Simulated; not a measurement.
**VS2: which magnetic order is lowest**

Aim: find out whether VS2 carries moments, and which collinear order costs least.

Method: PBEsol with U = 3.2 eV on V d; plane-wave spin-polarised DFT, collinear, PAW, self-consistent single point; PAW set soft_1.

**1. Set-up**

Symmetry: P-1, No. 2, triclinic system. Conventional cell: a = 3.265 Å, b = 3.265 Å, c = 11.259 Å, α = 83.40°, β = 88.10°, γ = 60.00°. Nearest to V lie 6 S at 2.36 Å. Nearest to S lie 3 V at 2.36 Å. Farther neighbours and most contacts between anions are not listed.

**2. Order 1, typed as ferro +**

A self-consistent run from these starting moments shows which magnetic state they lead to.

All moments start parallel, the simplest order.

input.yaml

```yaml
crystal:
  lattice:
    - [3.2645132234, 0.0, 0.0]
    - [1.6322541864, 2.8271746159, 0.0]
    - [0.3728303126, 1.2786148785, 11.1801483656]
  atoms:
    - { symbol: V, position: [0.5, 0.0, 0.5], spin: 2.0 }
    - { symbol: S, position: [0.84759941, 0.2756532, 0.62743471] }
    - { symbol: S, position: [0.15240059, 0.7243468, 0.37256529] }
magnetization:
  spin_polarized: true
kpoints:
  mp_grid: { grid: [10, 10, 4] }
hamiltonian:
  xc: pbesol
  hubbard:
    sites: [{ species: V, l: d, u_eff: 3.2 }]
    projectors: ortho-atomic
  pseudopotentials: { kind: paw, paw: { folder: soft_1 }, xc_functional: pbe }
scf:
  occupations: { method: fermi_dirac, width: 0.05 }
checkpoint:
  write: ground.run
  compress: false
  write_wavefunctions: false
  write_every: 100000
```

Launch:

```sh
$ dft run input.yaml --threads 4 --pin off --max-ram 8192MiB --backend cpu --events-out ev --progress --plain --runs-dir out
```

Numbers of over 12 decimals in the logs are rounded to 6 here.

Output:

```text
Engine: dft, aarch64-unknown-linux-gnu
Pseudopotentials: kind: paw
Pseudopotential: V, paw, valence charge 13, recommended cutoff 420 eV (normal), soft_1/V.paw
Pseudopotential: S, paw, valence charge 6, recommended cutoff 420 eV (normal), soft_1/S.paw
Functional definition: PBEsol
  exchange = pbesol_x
  correlation = pbesol_c
Crystal: 3 atoms, lattice volume = 103.185 Å³
Basis set: ecut = 420 eV, 2059 PW (Γ)
Bands: 18, of which v1, the nominal top of the filled ones, is band 13 counted from 1 (12 counted from 0)
Symmetry: 2 space group operations
Space group: P-1 (ITA 2), of the structure as read, at distance tolerance 4.7e-5 Å
Magnetic group: BNS 2.4 (UNI 4), of the structure as read, at distance tolerance 4.7e-5 Å
k-points: 204 of 400
Non-local potential: V, projectors of the file, l = 0: 3, l = 1: 2, l = 2: 3, l = 3: 1
Non-local potential: S, projectors of the file, l = 0: 2, l = 1: 2, l = 2: 1
PAW form: soft (Blöchl's): semilocal exchange-correlation on the pseudo side does not see the compensation charge
PAW frozen core: V, regenerated for the run's functional, and the local potential with it (the file was generated under x = pbe(κ = 0.804, μ = 0.219515), c = pbe(β = 0.066725))
PAW frozen core: S, regenerated for the run's functional, and the local potential with it (the file was generated under x = pbe(κ = 0.804, μ = 0.219515), c = pbe(β = 0.066725))
PAW one-centre angular grid: V, 590 points (default); XC on 64 Gauss nodes
PAW one-centre angular grid: S, 110 points (default); XC on 64 Gauss nodes
Initial density: superposition of atomic densities (neutral atoms: chi_scale 0, normalization atom)
Starting moments: Σ|m| = 2 μB on 1 of 3 sites
Initial wavefunctions: pseudopotential atomic-orbital guess
Functional: x = pbesol(κ = 0.804, μ = 0.123457), c = pbesol(β = 0.046)
SCF iter   1: F=—  HF=-4654.691481 eV  |F-HF|=—  |Δ(HF+E_count)|=         —  Δρ=4.58e-2 (↑4.58e-2 ↓2.21e-2)  dr2=3.13e0  dr2_m=6.13e-1  M=1.001 μB ∫|m|=1.751 μB  β_m=0.30  ethr=3.10e-3  ⟨swp⟩=10.0  Hψ=53436  notcnv=0
preconditioner: auto → none  [insulator: Δε(μ)=0.155 eV  Ē_g=8.823 eV  σ=0.050 eV  W_gap=0.58  n_scr=6 (ndim 8)  ℏωp=15.1 eV  f_vac=0.440  D(μ)=0.51/eV (n_scr^D=2)  ε∞_Penn≈3.9]
SCF iter   2: F=—  HF=-4654.679156 eV  |F-HF|=—  |Δ(HF+E_count)|=   1.23e-2  Δρ=3.15e-2 (↑3.15e-2 ↓2.57e-2)  dr2=5.78e0  dr2_m=7.86e-2  M=1.346 μB ∫|m|=2.420 μB  β_m=1.00  ethr=3.10e-3  ⟨swp⟩=3.1  Hψ=19650  notcnv=0  defer=204
SCF iter   3: F=—  HF=-4654.408892 eV  |F-HF|=—  |Δ(HF+E_count)|=   2.70e-1  Δρ=2.12e-2 (↑2.12e-2 ↓7.37e-3)  dr2=6.92e-1  dr2_m=1.17e-1  M=1.012 μB ∫|m|=2.108 μB  β_m=0.30  ethr=3.10e-3  ⟨swp⟩=4.1  Hψ=18321  notcnv=0  defer=204
SCF iter   4: F=—  HF=-4654.360976 eV  |F-HF|=—  |Δ(HF+E_count)|=   4.79e-2  Δρ=7.35e-3 (↑7.35e-3 ↓5.84e-3)  dr2=4.00e-2  dr2_m=2.62e-2  M=1.052 μB ∫|m|=2.205 μB  β_m=0.30  ethr=2.77e-3  ⟨swp⟩=2.0  Hψ=11282  notcnv=0  defer=204
SCF iter   5: F=—  HF=-4654.386378 eV  |F-HF|=—  |Δ(HF+E_count)|=   2.54e-2  Δρ=5.44e-3 (↑2.06e-3 ↓5.44e-3)  dr2=6.67e-2  dr2_m=5.71e-3  M=1.093 μB ∫|m|=2.238 μB  β_m=1.00  ethr=1.60e-4  ⟨swp⟩=2.9  Hψ=15282  notcnv=0  defer=204
SCF iter   6: F=—  HF=-4654.396837 eV  |F-HF|=—  |Δ(HF+E_count)|=   1.05e-2  Δρ=1.84e-3 (↑1.24e-3 ↓1.84e-3)  dr2=9.83e-4  dr2_m=2.09e-3  M=1.055 μB ∫|m|=2.197 μB  β_m=0.30  ethr=1.60e-4  ⟨swp⟩=2.0  Hψ=9387  notcnv=0  defer=204
SCF iter   7: F=—  HF=-4654.404573 eV  |F-HF|=—  |Δ(HF+E_count)|=   7.74e-3  Δρ=1.99e-3 (↑1.99e-3 ↓1.50e-3)  dr2=3.19e-4  dr2_m=2.82e-3  M=1.048 μB ∫|m|=2.173 μB  β_m=0.30  ethr=3.93e-6  ⟨swp⟩=2.4  Hψ=12333  notcnv=0  defer=204
Mixer restart at iter 7: flushing history
spin-set hold released at iteration 7 (site moments contracting): the magnetisation degrees of freedom join the quasi-Newton model from the next iteration; the mixer history was flushed
SCF iter   8: F=—  HF=-4654.410215 eV  |F-HF|=—  |Δ(HF+E_count)|=   5.64e-3  Δρ=1.64e-3 (↑1.63e-3 ↓1.64e-3)  dr2=9.67e-4  dr2_m=2.21e-3  M=1.048 μB ∫|m|=2.161 μB  β_m=0.65  ethr=1.28e-6  ⟨swp⟩=2.4  Hψ=12080  notcnv=0  defer=204
SCF iter   9: F=—  HF=-4654.431650 eV  |F-HF|=—  |Δ(HF+E_count)|=   2.14e-2  Δρ=6.26e-3 (↑6.26e-3 ↓1.29e-3)  dr2=9.75e-2  dr2_m=6.70e-3  M=1.028 μB ∫|m|=2.064 μB  β_m=0.18  ethr=1.28e-6  ⟨swp⟩=3.9  Hψ=19788  notcnv=0  defer=204  recentre
[...]
SCF iter  18: F=—  HF=-4654.464894 eV  |F-HF|=—  |Δ(HF+E_count)|=   1.59e-6  Δρ=3.41e-5 (↑3.41e-5 ↓4.73e-6)  dr2=4.67e-7  dr2_m=3.04e-7  M=1.024 μB ∫|m|=1.794 μB  β_m=0.79  ethr=1.62e-9  ⟨swp⟩=3.0  Hψ=15183  notcnv=0  defer=204
iter 19 met the thresholds in force, and the SCF goes on: an eigenvalue changes by 0.82 meV, over its tolerance of 0.50 meV (output.eigenvalues, Limitations)
SCF iter  19: F=-4654.464896 eV  HF=-4654.464896 eV  |F-HF|=1.01e-8  |Δ(HF+E_count)|=   1.93e-6  Δρ=2.54e-6 (↑2.54e-6 ↓1.91e-6)  dr2=1.89e-8  dr2_m=1.88e-9  M=1.024 μB ∫|m|=1.795 μB  β_m=0.73  ethr=4.00e-10  ⟨swp⟩=1.4  Hψ=21693  notcnv=0
SCF iter  20: F=-4654.464896 eV  HF=-4654.464896 eV  |F-HF|=2.36e-9  |Δ(HF+E_count)|=   9.12e-9  Δρ=9.81e-7 (↑9.81e-7 ↓3.16e-7)  dr2=3.24e-9  dr2_m=2.39e-10  M=1.024 μB ∫|m|=1.795 μB  ethr=7.57e-11  ⟨swp⟩=1.0  Hψ=19739  notcnv=0
SCF 1 converged in 20 iterations: F = -4654.464896 eV  dr2 = 3.24e-9
  greatest PAW one-centre occupation: 1.000 electrons in one spin orbital (limit 2), on the V atom at site 0 (counted from 0), in its partial waves of l = 0
Initial density: read from a saved state, or passed on in memory by an earlier SCF of this step, an earlier step, the calling program or the single point that the run made first
Starting moments: Σ|m| = 2 μB on 1 of 3 sites; this step starts from the density that it was given
SCF iter   1: F=—  HF=-4654.235417 eV  |F-HF|=—  |Δ(HF+E_count)|=         —  Δρ=1.39e-2 (↑1.39e-2 ↓3.11e-4)  dr2=2.97e-1  dr2_m=4.53e-2  M=1.000 μB ∫|m|=1.438 μB  ethr=4.00e-6  ⟨swp⟩=1.0  Hψ=75048  notcnv=0
preconditioner: auto → none  [insulator: Δε(μ)=0.127 eV  Ē_g=8.292 eV  σ=0.050 eV  W_gap=0.56  n_scr=6 (ndim 8)  ℏωp=15.1 eV  f_vac=0.457  D(μ)=0.14/eV (n_scr^D=0)  ε∞_Penn≈4.3]
SCF iter   2: F=—  HF=-4654.488983 eV  |F-HF|=—  |Δ(HF+E_count)|=         —  Δρ=6.62e-3 (↑6.62e-3 ↓3.90e-3)  dr2=2.26e-1  dr2_m=2.01e-3  M=1.007 μB ∫|m|=1.739 μB  ethr=4.00e-6  ⟨swp⟩=1.0  Hψ=51475  notcnv=0
SCF iter   3: F=—  HF=-4654.464948 eV  |F-HF|=—  |Δ(HF+E_count)|=   2.40e-2  Δρ=5.61e-4 (↑5.61e-4 ↓8.60e-5)  dr2=3.54e-4  dr2_m=6.27e-5  M=1.025 μB ∫|m|=1.791 μB  ethr=4.00e-6  ⟨swp⟩=1.0  Hψ=26229  notcnv=0
SCF iter   4: F=—  HF=-4654.464896 eV  |F-HF|=—  |Δ(HF+E_count)|=   5.19e-5  Δρ=8.88e-6 (↑8.88e-6 ↓8.08e-6)  dr2=6.14e-8  dr2_m=5.17e-8  M=1.024 μB ∫|m|=1.794 μB  ethr=4.00e-10  ⟨swp⟩=3.8  Hψ=26007  notcnv=0
SCF iter   5: F=-4654.464896 eV  HF=-4654.464896 eV  |F-HF|=1.00e-9  |Δ(HF+E_count)|=   1.27e-7  Δρ=9.67e-7 (↑9.67e-7 ↓6.03e-7)  dr2=1.68e-9  dr2_m=2.28e-10  M=1.024 μB ∫|m|=1.795 μB  ethr=2.45e-10  ⟨swp⟩=1.0  Hψ=20416  notcnv=0
SCF iter   6: F=-4654.464896 eV  HF=-4654.464896 eV  |F-HF|=9.19e-10  |Δ(HF+E_count)|=  1.01e-10  Δρ=9.48e-7 (↑9.48e-7 ↓5.91e-7)  dr2=1.57e-9  dr2_m=2.29e-10  M=1.024 μB ∫|m|=1.795 μB  ethr=6.72e-12  ⟨swp⟩=1.0  Hψ=27345  notcnv=0
SCF 2 converged in 6 iterations: F = -4654.464896 eV  dr2 = 1.57e-9
an SCF from another whole filling of 1 corrected shell (1 electron), with the run's symmetry operations kept, reached no lower state that the run goes on to. This is no proof of a minimum. Whole fillings of corrected shells: 1 of 1 tried, 0 with no close
SCF converged after 20 iterations
an eigenvalue changed by more than its tolerance at an iteration that met the thresholds in force, so the SCF went on 1 time: the last check found none over its tolerance
Magnetization: 1.0239 μB (13.0119 up, 11.9881 down)
Absolute magnetization: 1.7945 μB (∫|ρ↑−ρ↓|, with the PAW one-centre terms)
Spin contamination: 0.1449 ħ² per cell (⟨S²⟩ above its minimum at these occupations)
Per-site moments (μB) at R_I (Å): [(1.173988, 0.974564), (-0.145973, 0.974564), (-0.145973, 0.974564)]
Free energy (F): -4654.464896 eV
Harris-Foulkes:  -4654.464896 eV  (|F-HF|=2.36e-9)
Internal energy: -4654.461115 eV  (E = F + TS)
E sigma→0 (E₀):  -4654.463006 eV
Entropy (-TS):   -0.003781 eV (-1.260 meV/atom)
Fermi energy:    1.824557 eV
--- Per-component energies (eV) ---
  E_band       = -409.756002
  E_kinetic    = 505.415577
  E_local      = -6432.334892  (includes V_loc(G=0)·N_el)
  E_nonlocal   = 150.682761
  E_hartree    = 2952.788018
  E_xc         = -289.907103
  E_vxc        = -309.728169  (∫ρ·V_xc dr)
  E_hubbard    = 2.939209  (on-site DFT+U / exact-exchange correction)
  E_vhub       = 0.034516  (the Hubbard potential's part of the band-sum identity)
  E_paw        = -2282.591179  (= ΣΔE_a)
  E_vpaw       = -229.406816  (= ΣTr[D̂ρ^β])
  E_aug_tail   = 0.001054  (compensation charges beyond the density's cutoff)
  E_ewald      = 738.271861
  E_core_change = 0.273578  (= ΣΔE_core)
  E_smearing   = -0.003781  (= −TS)
  E_closure    = -0.000000  (closes the sum)
  Σ components = -4654.464896   (vs F -4654.464896, Δ=0.00e0)
Occupation matrices written to <dir>
```

The job ended after 76 s (4 threads of Arm Neoverse V1, shared host; peak memory 1.7 GiB).

Site moment by atom:

```
atom  site moment (μB)
  V1              1.17
  S2             -0.15
  S3             -0.15
```

The run ends ferromagnetic, with moments up to 1.17 μB.

**3. Start 2: antiferro q=(0,1/2,0) +−**

Wavevectors q are in fractions of the reciprocal vectors of the first cell as typed.

Now an order with opposed moments, at the same cutoff and smearing.

The shells start from the occupation matrices of the lowest run so far, in the hope that the orders share one orbital state.

The cell is doubled to 6 atoms to hold this order.

input.yaml

```yaml
crystal:
  lattice:
    - [3.2645132234, 0.0, 0.0]
    - [3.2645083728, 5.6543492318, 0.0]
    - [0.3728303126, 1.2786148785, 11.1801483656]
  atoms:
    - { symbol: V, position: [0.5, 0.0, 0.5], spin: 2.0 }
    - { symbol: V, position: [0.5, 0.5, 0.5], spin: -2.0 }
    - { symbol: S, position: [0.84759941, 0.1378266, 0.62743471] }
    - { symbol: S, position: [0.84759941, 0.6378266, 0.62743471] }
    - { symbol: S, position: [0.15240059, 0.3621734, 0.37256529] }
    - { symbol: S, position: [0.15240059, 0.8621734, 0.37256529] }
magnetization:
  spin_polarized: true
kpoints:
  mp_grid: { grid: [10, 5, 4] }
hamiltonian:
  xc: pbesol
  hubbard:
    occupation_matrices:
      a0_more:
        matrix:
          - [0.8888, 0.0, 0.0001, 0.0001, 0.0001]
          - [0.0, 0.4781, 0.0, 0.0, -0.037]
          - [0.0001, 0.0, 0.478, -0.037, 0.0]
          - [0.0001, 0.0, -0.037, 0.3527, 0.0]
          - [0.0001, -0.037, 0.0, 0.0, 0.3528]
      a0_less:
        matrix:
          - [0.0944, 0.0, 0.0, 0.0, 0.0]
          - [0.0, 0.2848, 0.0, 0.0, -0.1084]
          - [0.0, 0.0, 0.2847, -0.1083, 0.0]
          - [0.0, 0.0, -0.1083, 0.2191, 0.0]
          - [0.0, -0.1084, 0.0, 0.0, 0.219]
    sites:
      - { site: 0, l: d, u_eff: 3.2, starting_ns: [{ spin: up, occupation_matrix: a0_more }, { spin: down, occupation_matrix: a0_less }] }
      - { site: 1, l: d, u_eff: 3.2, starting_ns: [{ spin: up, occupation_matrix: a0_less }, { spin: down, occupation_matrix: a0_more }] }
    projectors: ortho-atomic
  pseudopotentials: { kind: paw, paw: { folder: soft_1 }, xc_functional: pbe }
scf:
  occupations: { method: fermi_dirac, width: 0.05 }
  lower_state_search: "off"
checkpoint:
  write: ground.run
  compress: false
  write_wavefunctions: false
  write_every: 100000
output:
  write_density: true
  write_potential: true
  elf: true
  volumetric_format: npy
```

Output:

```text
[...]
Crystal: 6 atoms, lattice volume = 206.371 Å³
Basis set: ecut = 420 eV, 4053 PW (Γ)
Bands: 33, of which v1, the nominal top of the filled ones, is band 25 counted from 1 (24 counted from 0)
[... 1 set-up line as in the run before ...]
[...]
k-points: 102 of 200
[...]
Starting moments: Σ|m| = 4 μB on 2 of 6 sites
Starting magnetic order: antiferromagnet; a translation exchanges its spin sublattices: spin-degenerate at every k-point
[...]
the translation (0, 0.5, 0) carries every atom to within crystal.symmetry.tolerance of an atom of its element with the starting moment reversed, but both spin channels are solved: the dense FFT box has an odd point count along it
SCF iter   1: F=—  HF=-9309.680663 eV  |F-HF|=—  |Δ(HF+E_count)|=         —  Δρ=3.82e-2 (↑3.82e-2 ↓3.82e-2)  dr2=5.47e0  dr2_m=1.53e0  M=-0.000 μB ∫|m|=2.787 μB  β_m=0.30  ethr=3.10e-3  ⟨swp⟩=10.1  Hψ=38180  notcnv=0  defer=79
[...]
SCF iter  25: F=-9308.847869 eV  HF=-9308.847869 eV  |F-HF|=2.59e-8  |Δ(HF+E_count)|=   8.42e-8  Δρ=2.50e-6 (↑2.50e-6 ↓1.99e-6)  dr2=4.38e-8  dr2_m=3.72e-9  M=0.000 μB ∫|m|=2.811 μB  ethr=3.37e-11  ⟨swp⟩=1.1  Hψ=21920  notcnv=0
SCF 1 converged in 25 iterations: F = -9308.847869 eV  dr2 = 4.38e-8
[...]
WARN: The output density's exchange-correlation potential varies sharply where the density is thin. Do not read a vacuum level from v_tot or v_xc, or from such a field of the output density. On a cell that repeats whose density bears no net charge and no dipole along the vacuum's axis use v_es (v_loc + v_h of the components); under efield.dipole_correction with no amplitude use v_es + v_field, which holds any externa [...]
SCF converged after 25 iterations
Magnetization: 0.0001 μB (25.0000 up, 25.0000 down)
Absolute magnetization: 2.8098 μB (∫|ρ↑−ρ↓|, with the PAW one-centre terms)
[...]
Per-site moments (μB) at R_I (Å): [(1.075848, 0.974564), (-1.075698, 0.974564), (-0.037399, 0.974564), (0.037352, 0.974564), (0.037352, 0.974564), (-0.037399, 0.974564)]
Free energy (F): -9308.847869 eV
[...]
Internal energy: -9308.842487 eV  (E = F + TS)
E sigma→0 (E₀):  -9308.845178 eV
Entropy (-TS):   -0.005382 eV (-0.897 meV/atom)
Fermi energy:    1.628545 eV
[...]
--- Specified on-site occupations, and those of the state reported ---
  electrons in the specified blocks: 7.3048 specified, 7.2871 found
  site 0 (l=d) ↑: largest change of an orbital's occupation 0.1421; electrons 2.5504 specified, 2.4743 found; spectral distance 0.0880
  site 1 (l=d) ↓: largest change of an orbital's occupation 0.1420; electrons 2.5504 specified, 2.4743 found; spectral distance 0.0881
[...]
--- Band table (eV; the first three rows and the last of 204) ---
  k-point 0 ↑: bands = [... 21 lower, 0.2564, 0.4047, 1.2683, 1.7758, 1.9330, 1.9371, 2.6660, 3.0307, ... 4 higher]
  k-point 1 ↑: bands = [... 21 lower, 0.2564, 0.4051, 1.2683, 1.7758, 1.9330, 1.9372, 2.6665, 3.0307, ... 4 higher]
  k-point 2 ↑: bands = [... 21 lower, 0.2564, 0.4056, 1.2684, 1.7758, 1.9330, 1.9372, 2.6670, 3.0307, ... 4 higher]
  k-point 101 ↓: bands = [... 21 lower, -1.2056, -0.4988, -0.4217, 0.5782, 2.1911, 2.4159, 3.3411, 3.4579, ... 4 higher]
Occupation matrices written to <dir>
```

It took 53 s on 4 threads; peak memory 1.8 GiB.

Site moment by atom:

```
atom  site moment (μB)
  V1              1.08
  V2             -1.08
  S3             -0.04
  S4              0.04
  S5              0.04
  S6             -0.04
```

The run ends antiferromagnetic, with moments up to 1.08 μB, 13.7 meV an atom above the first run in free energy.

**4. Energies of the orders**

Lowest of the starts tried; no proof of the ground state. Ranking, by row:

```
             typed order        final state  order kept  energy over the lowest (meV an atom)  energy (meV a magnetic atom)  largest moment (μB)  net moment (μB a cell)  atoms
                 ferro +      ferromagnetic         yes                                     0                             0                1.174                   1.024      3
antiferro q=(0,1/2,0) +-  antiferromagnetic         yes                                 13.65                         40.96                1.076                       0      6
```

**5. Outcome**

* lowest state found: ferromagnetic (typed ferro +)
* largest site moment in that state: 1.17 μB
* net moment a cell in that state: 1.02 μB
* next state: antiferromagnetic, 41.0 meV a magnetic atom higher

In words: Of the runs that finished, the ferromagnetic state from the start «ferro +» lies lowest, with moments up to 1.17 μB, 41 meV a magnetic atom below the next, an antiferromagnetic state. The moment on V1 and its copies runs from 1.08 to 1.17 μB over the orders, a modest change.

Caveats: Only free energies at a smearing of 0.05 eV are compared; with states at the Fermi level the differences shift at zero width. Only 2 distinct end states were reached, which is no proof of the ground state: further patterns and wavevectors are not in the ranking. The cell is a computed entry of a database, at its computed volume; whether it is the phase that this substance takes at low temperature was not checked, so the results belong to this structure alone.

[Logs and program files are shortened in this print: banners, set-up blocks, solver, clock and traceback lines can be left out without a mark of their own.]

[Logs are printed without paths, hosts, clocks, repeated set-up lines and the standing remarks that a program may print on its own settings, such as how far it seeks lower states.]

[Hosts, paths, dates, database ids (printed as entryN), source tags and the programs' standing remarks are cut or masked in the printed files.]

[Where a cell is said to come from a database of computed structures, the database is the Materials Project.]
